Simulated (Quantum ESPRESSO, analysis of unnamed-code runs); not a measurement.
**V_O in MgO (Fm-3m): configuration coordinates (+2/+1) (Quantum ESPRESSO)**

How strongly does a change of charge (+2/+1) at V_O couple to the lattice of MgO (Fm-3m)? Model: a cell of 54 host atoms with 1 O taken out.

Calculated with Quantum ESPRESSO 7.5; Quantum ESPRESSO plane-wave DFT, PBE, GBRV 1.5 PBE potentials; two charge states of a defect supercell and the line between their minima.

Most raw output is cut from this account.

## (1) Set-up

The cell holds 53 atoms: 27 Mg and 26 O. Cell: a = 9.026 Å, b = 9.026 Å, c = 9.026 Å, α = 60.0°, β = 60.0°, γ = 60.0°. It derives from MgO. Nearest the centre at fractional (0.500, 0.500, 0.500): Mg34 at 2.10 Å, Mg44 at 2.12 Å, Mg46 at 2.13 Å, Mg32 at 2.13 Å, Mg50 at 2.13 Å, Mg28 at 2.13 Å, O33 at 2.98 Å, O16 at 2.98 Å. The cell carries charge +2.

The host's cell was relaxed beforehand at this level; the supercell's shortest repeat is 9.0 Å, and it is sampled at the zone centre.

## (2) Relaxation at charge +2

Each charge is relaxed from slightly displaced atoms, without symmetry and at a held total moment; a net charge is offset by a uniform background.

The input, pw.in:

```
&CONTROL
  calculation = 'relax'
  prefix = 'pwscf'
  outdir = './tmp'
  pseudo_dir = './pseudo'
  tprnfor = .true.
  disk_io = 'low'
  nstep = 90
  forc_conv_thr = 0.00047
  etot_conv_thr = 0.0001
/
&SYSTEM
  ibrav = 0
  nat = 53
  ntyp = 2
  ecutwfc = 45
  ecutrho = 360
  nbnd = 220
  occupations = 'smearing'
  smearing = 'fd'
  degauss = 0.00073499
  tot_charge = 2
  nosym = .true.
/
&ELECTRONS
  conv_thr = 5d-08
  electron_maxstep = 100
  mixing_beta = 0.5
/
&IONS
  ion_dynamics = 'bfgs'
/
ATOMIC_SPECIES
Mg    24.3050 mg_pbe_v1.4.uspp.F.UPF
O     15.9990 o_pbe_v1.2.uspp.F.UPF
CELL_PARAMETERS angstrom
   0.0000000000    6.3822153813    6.3822153813
   6.3822153813    0.0000000000    6.3822153813
   6.3822153813    6.3822153813    0.0000000000
ATOMIC_POSITIONS crystal
Mg     0.0000274719   -0.0006717729    0.0006746641
O      0.1660136111    0.1649890741    0.1662511181
Mg     0.0009258522   -0.0020826759    0.3355573636
O      0.1683908375    0.1657812806    0.4994270957
Mg    -0.0012516823    0.0011829323    0.6657314875
O      0.1637321839    0.1685256238    0.8331085341
Mg    -0.0014454817    0.3304502200   -0.0015852945
O      0.1657722778    0.5015319364    0.1645822001
[... 41 atom lines left out ...]
Mg     0.6679984931    0.6653661567    0.3342716942
O      0.8331071038    0.8322428625    0.4994584274
Mg     0.6658638722    0.6667645608    0.6665874786
O      0.8359489450    0.8346052218    0.8288214069
K_POINTS gamma
```

Started as:

```sh
$ OMP_NUM_THREADS=1 mpirun -n 4 pw.x -in pw.in > pw.out
```

Run time: 4.9 min. Hardware: 4 MPI ranks of Arm Neoverse V1, shared host; peak memory 1.3 GiB.

The steps of the relaxation:

```csv
step,energy less that of the first step (eV)
0,0.0000
1,-1.2736
2,-2.1184
3,-2.4275
4,-2.4792
5,-2.5067
6,-2.5099
7,-2.5113
8,-2.5123
9,-2.5127
10,-2.5130
11,-2.5132
12,-2.5132
```

The atoms that moved most (Å):

```csv
atom,dx,dy,dz,length
Mg34,0.216,0.006,0.011,0.216
Mg44,-0.208,0.012,-0.014,0.209
Mg46,-0.028,0.192,0.002,0.194
Mg28,-0.001,-0.004,-0.192,0.192
Mg32,-0.021,-0.190,-0.011,0.192
Mg50,-0.004,-0.014,0.190,0.190
O24,0.006,-0.052,0.070,0.088
O43,0.069,-0.013,-0.018,0.073
```

Levels next to the filling edge at the end (bands from 1, the run's own zero):

```csv
spin,band,energy (eV),filled by count
both,208,7.039,yes
both,209,7.040,yes
both,210,7.377,yes
both,211,7.378,yes
both,212,7.378,yes
both,213,9.649,no
both,214,12.510,no
both,215,14.337,no
both,216,14.337,no
both,217,14.339,no
```

First to last step the energy falls by 2.513 eV; the largest move, 0.22 Å, is that of Mg34.

## (3) Relaxation at charge +1

The state with one electron more starts from the ideal cell with other random displacements.

The input, pw.in:

```
&CONTROL
  calculation = 'relax'
  prefix = 'pwscf'
  outdir = './tmp'
  pseudo_dir = './pseudo'
  tprnfor = .true.
  disk_io = 'low'
  nstep = 90
  forc_conv_thr = 0.00047
  etot_conv_thr = 0.0001
/
&SYSTEM
  ibrav = 0
  nat = 53
  ntyp = 2
  ecutwfc = 45
  ecutrho = 360
  nbnd = 221
  occupations = 'smearing'
  smearing = 'fd'
  degauss = 0.00073499
  nspin = 2
  starting_magnetization(1) = 0.05
  starting_magnetization(2) = 0.0833
  tot_magnetization = 1
  tot_charge = 1
  nosym = .true.
/
&ELECTRONS
  conv_thr = 5d-08
  electron_maxstep = 100
  mixing_beta = 0.3
/
&IONS
  ion_dynamics = 'bfgs'
/
ATOMIC_SPECIES
Mg    24.3050 mg_pbe_v1.4.uspp.F.UPF
O     15.9990 o_pbe_v1.2.uspp.F.UPF
CELL_PARAMETERS angstrom
   0.0000000000    6.3822153813    6.3822153813
   6.3822153813    0.0000000000    6.3822153813
   6.3822153813    6.3822153813    0.0000000000
ATOMIC_POSITIONS crystal
Mg    -0.0000535091    0.0008463208   -0.0024239075
O      0.1630591987    0.1697840497    0.1668567689
[... 25 atom lines left out ...]
Mg     0.3346505633    0.3318222560    0.6670961592
[... 3 atom lines left out ...]
Mg     0.3304436796    0.6668005084    0.3363337321
[... 1 atom line left out ...]
Mg     0.3332592281    0.6668310233    0.6666151217
[... 9 atom lines left out ...]
Mg     0.6647265832    0.3310035319    0.3343581461
[... 1 atom line left out ...]
Mg     0.6662632868    0.3342431727    0.6673289266
[... 3 atom lines left out ...]
Mg     0.6657438070    0.6667759017    0.3344149558
[... 2 atom lines left out ...]
O      0.8310559067    0.8350575076    0.8318667366
K_POINTS gamma
```

Wall time 7.7 min (4 MPI ranks); peak memory 1.5 GiB.

The steps of the relaxation:

```csv
step,energy less that of the first step (eV)
0,0.0000
1,-0.5100
2,-0.7723
3,-0.8324
4,-0.8473
5,-0.8548
6,-0.8564
7,-0.8578
8,-0.8584
9,-0.8588
10,-0.8590
```

The atoms that moved most (Å):

```csv
atom,dx,dy,dz,length
Mg32,-0.020,-0.112,0.018,0.115
Mg50,-0.008,-0.005,0.115,0.115
Mg28,0.005,-0.015,-0.107,0.108
Mg34,0.107,-0.001,-0.001,0.107
Mg44,-0.100,0.001,0.029,0.104
Mg46,-0.010,0.102,-0.002,0.102
O31,0.029,0.064,-0.011,0.071
O45,-0.023,-0.036,-0.031,0.052
```

Levels next to the filling edge at the end (bands from 1, the run's own zero):

```csv
spin,band,energy (eV),filled by count
up,209,6.976,yes
up,210,7.341,yes
up,211,7.342,yes
up,212,7.342,yes
up,213,8.821,yes
up,214,12.354,no
up,215,13.916,no
up,216,13.917,no
up,217,13.918,no
up,218,14.797,no
down,208,6.979,yes
down,209,6.980,yes
down,210,7.348,yes
down,211,7.348,yes
down,212,7.349,yes
down,213,10.222,no
down,214,12.589,no
down,215,14.381,no
down,216,14.381,no
down,217,14.382,no
```

From the first step to the last the energy fell by 0.859 eV, and the largest move was 0.12 Å (Mg32 and 1 other atom alike).

## (4) Single points along the line

The straight line between the two minima reduces the change of structure to one coordinate; points past both ends test how harmonic the wells are.

R(λ) = R₀ + λ (R₁ − R₀), centre of mass held: λ = 0 is the minimum of charge +1, λ = 1 that of charge +2. One of the runs, charge +2 at λ = 0:

The input, pw.in:

```
&CONTROL
  calculation = 'scf'
  prefix = 'pwscf'
  outdir = './tmp'
  pseudo_dir = './pseudo'
  tprnfor = .true.
  disk_io = 'low'
/
&SYSTEM
  ibrav = 0
  nat = 53
  ntyp = 2
  ecutwfc = 45
  ecutrho = 360
  nbnd = 220
  occupations = 'smearing'
  smearing = 'fd'
  degauss = 0.00073499
  tot_charge = 2
  nosym = .true.
/
&ELECTRONS
  conv_thr = 5d-08
  electron_maxstep = 100
  mixing_beta = 0.5
  startingpot = 'file'
  startingwfc = 'file'
/
ATOMIC_SPECIES
Mg    24.3050 mg_pbe_v1.4.uspp.F.UPF
O     15.9990 o_pbe_v1.2.uspp.F.UPF
CELL_PARAMETERS angstrom
   0.0000000000    6.3822153813    6.3822153813
   6.3822153813    0.0000000000    6.3822153813
   6.3822153813    6.3822153813    0.0000000000
ATOMIC_POSITIONS crystal
Mg    -0.0002463431    0.0002748799   -0.0003931522
O      0.1662199032    0.1667033741    0.1660660271
[... 25 atom lines left out ...]
Mg     0.3246933285    0.3250366555    0.6747398887
[... 3 atom lines left out ...]
Mg     0.3245941941    0.6754736595    0.3245844853
[... 1 atom line left out ...]
Mg     0.3246944230    0.6752214845    0.6749703047
[... 9 atom lines left out ...]
Mg     0.6748806483    0.3253319794    0.3243727655
[... 1 atom line left out ...]
Mg     0.6749309146    0.3253294228    0.6746363888
[... 3 atom lines left out ...]
Mg     0.6749191728    0.6755432826    0.3244593442
[... 2 atom lines left out ...]
O      0.8333326962    0.8339292402    0.8332224431
K_POINTS gamma
```

Elapsed: 37 s, on 4 MPI ranks; peak memory 1.3 GiB.

Energies over each state's relaxed minimum (eV):

```csv
λ,Q (amu½ Å),charge +2,charge +1
-0.5,-0.570,1.1748,0.1291
0,0.000,0.5262,0.0000
0.33,0.376,0.2375,0.0556
0.67,0.764,0.0580,0.2271
1,1.141,0.0000,0.5013
1.5,1.711,0.1344,1.1100
```

The 10 points took 7.9 min together.

## (5) Configuration-coordinate diagram

Each curve is fitted by a parabola E = ½ Ω² Q² through its minimum; S = relaxation energy / ħΩ.

ΔQ = 1.141 amu½ Å, ΔR = 0.244 Å, modal mass 21.8 amu.

```csv
state,ħΩ (meV),relaxation energy (eV),S,largest miss (meV)
charge +2,58.0,0.526,9.08,3.6
charge +1,56.4,0.501,8.89,6.0
```

## (6) What came out

* ΔQ: 1.14 amu½ Å
* relaxation energy of charge plus 2: 0.53 eV
* relaxation energy of charge plus 1: 0.50 eV
* Huang–Rhys factor of charge plus 1: 8.9

The change of charge moves the atoms by ΔQ = 1.14 amu½ Å, and the cell's lattice takes up 0.53 eV (charge +2) and 0.50 eV (charge +1). From the minimum of charge +1 to that of charge +2 the largest moves are about 0.08 Å, by 6 Mg atoms, 2.2 Å from the defect's centre. These are differences at fixed charge from uncorrected cell energies; ions beyond the cell can't answer, so in an ionic host they are too small. No level is placed here, since that needs the host's edges and a correction. The runs told in this session's steps took 21 min of wall time together, on 4 MPI ranks. Limits: one start from small random displacements, which can miss a deeper distorted minimum; one cell of 53 atoms at the zone centre, images 9.0 Å apart; that one point can miss the host's band edges, so a level near an edge may be bound by the sampling alone; PBE makes the gap too small and tends to spread out bound carriers.

[Logs are printed without paths, hosts, clocks, repeated set-up lines and the standing remarks that a program may print on its own settings, such as how far it seeks lower states.]

[Hosts, paths, dates, database ids (printed as entryN), source tags and the programs' standing remarks are cut or masked in the printed files.]
